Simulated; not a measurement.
**Predicting a coupling of GdZn from a short series in added charge**

One exchange coupling of GdZn was computed for several values of added charge. Fit a simple law to all rows but one, and predict the row left out.

Program: an electronic-structure code. Level of theory: PBEsol with U = 6 eV on Gd f; plane-wave spin-polarised DFT, collinear, default PAW files, exchange couplings from one run's states. Results are calculated unless marked as measured.

The database entry behind the starting cell differs from later determinations by our own check (about 0.4 % long), so it need not match the best structure at ambient conditions.

## (1) The starting structure

It takes space group Pm-3m (No. 221, cubic). The conventional cell has a = 3.618 Å, b = 3.618 Å, c = 3.618 Å, α = 90.00°, β = 90.00°, γ = 90.00°. Gd has 8 Zn at 3.13 Å nearest. Zn has 8 Gd at 3.13 Å nearest. Farther neighbours are not listed.

## (2) The reference run

input.yaml reads:

```yaml
crystal:
  lattice:
    - [3.618, 0.0, 0.0]
    - [0.0, 3.618, 0.0]
    - [0.0, 0.0, 3.618]
  atoms:
    - { symbol: Gd, position: [0.0, 0.0, 0.0], spin: 7.3 }
    - { symbol: Zn, position: [0.5, 0.5, 0.5] }
magnetization:
  spin_polarized: true
kpoints:
  mp_grid: { grid: [12, 12, 12] }
  band_path:
    path:
      - [0.0, 0.0, 0.0]
      - [0.0, 0.5, 0.0]
      - [0.5, 0.5, 0.0]
      - [0.0, 0.0, 0.0]
      - [0.5, 0.5, 0.5]
      - [0.0, 0.5, 0.0]
      - [0.5, 0.5, 0.5]
    npoints: 11
hamiltonian:
  xc: pbesol
  hubbard:
    sites: [{ species: Gd, l: f, u_eff: 6.0 }]
    projectors: ortho-atomic
scf:
  occupations: { method: fermi_dirac, width: 0.1 }
  lower_state_search: "off"
output:
  write_bands: true
  eigenstates:
    nscf_kmesh: { grid: [12, 12, 12] }
    top_band: c45
    exchange_couplings: { magnetic: [{ species: Gd }] }
checkpoint:
  read: ground.run
```

Started as:

```sh
dft run input.yaml --threads 4 --pin off --max-ram 8192MiB --backend cpu --events-out ev --progress --plain --runs-dir out
```

Numbers of over 12 decimals in the logs are rounded to 6 here.

Log:

```text
[...]
k-point 0 ↑: bands = [... 11 lower, 4.7070, 4.7682, 4.7682, 4.9614, 4.9614, 4.9614, 11.2247, 11.2247, ... 4 higher]
  k-point 1 ↑: bands = [... 11 lower, 4.7766, 4.7801, 4.8154, 4.9616, 4.9616, 4.9655, 11.2382, 11.2490, ... 4 higher]
  k-point 2 ↑: bands = [... 11 lower, 4.7991, 4.8156, 4.9623, 4.9623, 4.9768, 5.1288, 11.1661, 11.3175, ... 4 higher]
  k-point 83 ↓: bands = [... 11 lower, 10.1637, 11.0707, 14.8253, 14.8253, 14.8253, 14.9178, 14.9178, 14.9178, ... 4 higher]
Occupation matrices written to <dir>
[key lines of the parts left out:]
SCF converged after 2 iterations
Magnetization: 7.6746 μB (18.8373 up, 11.1627 down)
Free energy (F): -12509.395531 eV
Fermi energy:    11.826370 eV
```

It took 2.2 min on 4 threads of Arm Neoverse V1, shared host; peak memory 1.9 GiB; 8.4 min of CPU time.

The state is ferromagnetic, the couplings are taken by the formula for constrained moments, and E = −Σ J_ij e_i·e_j over ordered pairs of unit vectors. The series follows the Gd–Gd pairs at 3.62 Å that are the strongest in this run. The other runs add or remove electrons against a uniform background charge and converge the same order anew.

## (3) The series

| added electrons n (a cell) | J (meV) | mean-field temperature (K) | largest moment (μB) | cheapest rotation on the mesh | gap |
| --- | --- | --- | --- | --- | --- |
| -0.4 | 1.972 | 103 | 7.21 | negative | none |
| -0.2 | ? | ? | ? | ? | ? |
| 0 | 2.879 | 194 | 7.28 | not negative | none |
| +0.2 | 3.218 | 199 | 7.30 | not negative | none |
| +0.4 | 3.237 | 120 | 7.28 | not negative | none |

The cheapest rotation is the lowest energy of a small turn of the moments; a negative one marks a state that is not the lowest by its couplings. Wanted: J at added electrons n = -0.2.

## (4) The fit

J follows the band filling; over a short range a straight line is the first thing to try: |J| = a + b n.

| x = n | y = \|J\| | x − x̄ | y − ȳ | fit |
| --- | --- | --- | --- | --- |
| -0.4 | 1.972 | -0.45 | -0.854 | 2.075 |
| 0 | 2.879 | -0.05 | 0.0525 | 2.743 |
| 0.2 | 3.218 | 0.150 | 0.392 | 3.077 |
| 0.4 | 3.237 | 0.350 | 0.411 | 3.411 |

With x̄ = 0.05 and ȳ = 2.826, least squares gives b = Σ(x − x̄)(y − ȳ)/Σ(x − x̄)² = 1.669 and a = ȳ − b x̄ = 2.743. At x = -0.2 the line gives y = 2.409, so J = 2.41 meV.

## (5) What came out

```yaml
j_predicted_by_the_fit: 2.41 meV
j_of_the_withheld_run: 2.48 meV
mean_field_temperature_of_the_withheld_run: 145 K
largest_moment_of_the_withheld_run: 7.25 μB
its_cheapest_rotation_and_gap: not negative, none
```

In words: The fit predicts 2.41 meV, and the withheld run gave 2.48 meV: a miss of 2.9 %. The line holds the rows used within 6 % of J. The size of J changes by 1.7 meV for each added electron a cell. In 2 of the 5 runs the program gave no Tyablikov temperature (state not lowest and mean unsettled). Where the cheapest rotation is negative the state is not the lowest by its own couplings, or nearly so, and the mean-field temperature can be that of another order; the fit is made on J alone.

To bear in mind: Doping is by a uniform background charge. Couplings of f moments are uncertain: rigid ones can be several times the constrained ones, and both can miss. Temperatures are mean-field values for classical spins, which lie above the model's own transition. Against total energies, these couplings put the other orders at 15 meV («antiferro q=(0,0,1/2) +−», self-consistent 27), 26 meV («antiferro q=(0,1/2,1/2) +−», self-consistent 43) and 44 meV («antiferro q=(1/2,1/2,1/2) +−», self-consistent 63) a magnetic atom above «ferro +» (free energies at a smearing of 0.1 eV; pairs out to 11.4 Å, the last 1 Å of which moves the sums by up to 0.69 meV; q in fractions of the reciprocal vectors of the smallest cell). The cell is a database entry; whether it is the phase that this substance takes at low temperature was not checked, so the results belong to this structure alone. Left out of this account: 1 Monte Carlo run that failed a check (kept pairs that miss the full mean field or do not join the spins in all directions, a cold end out of equilibrium, or a doubtful anisotropy). The program's own search for lower states was off in the run that this rests on. The 4f shell is half filled, so it carries no orbital moment to first order.

[Logs and program files are shortened in this print: banners, set-up blocks, solver, clock and traceback lines can be left out without a mark of their own.]

[Logs are printed without paths, hosts, clocks, repeated set-up lines and the standing remarks that a program may print on its own settings, such as how far it seeks lower states.]

[Hosts, paths, dates, database ids (printed as entryN), source tags and the programs' standing remarks are cut or masked in the printed files.]

[Where a cell is said to come from a database of computed structures, the database is the Materials Project.]
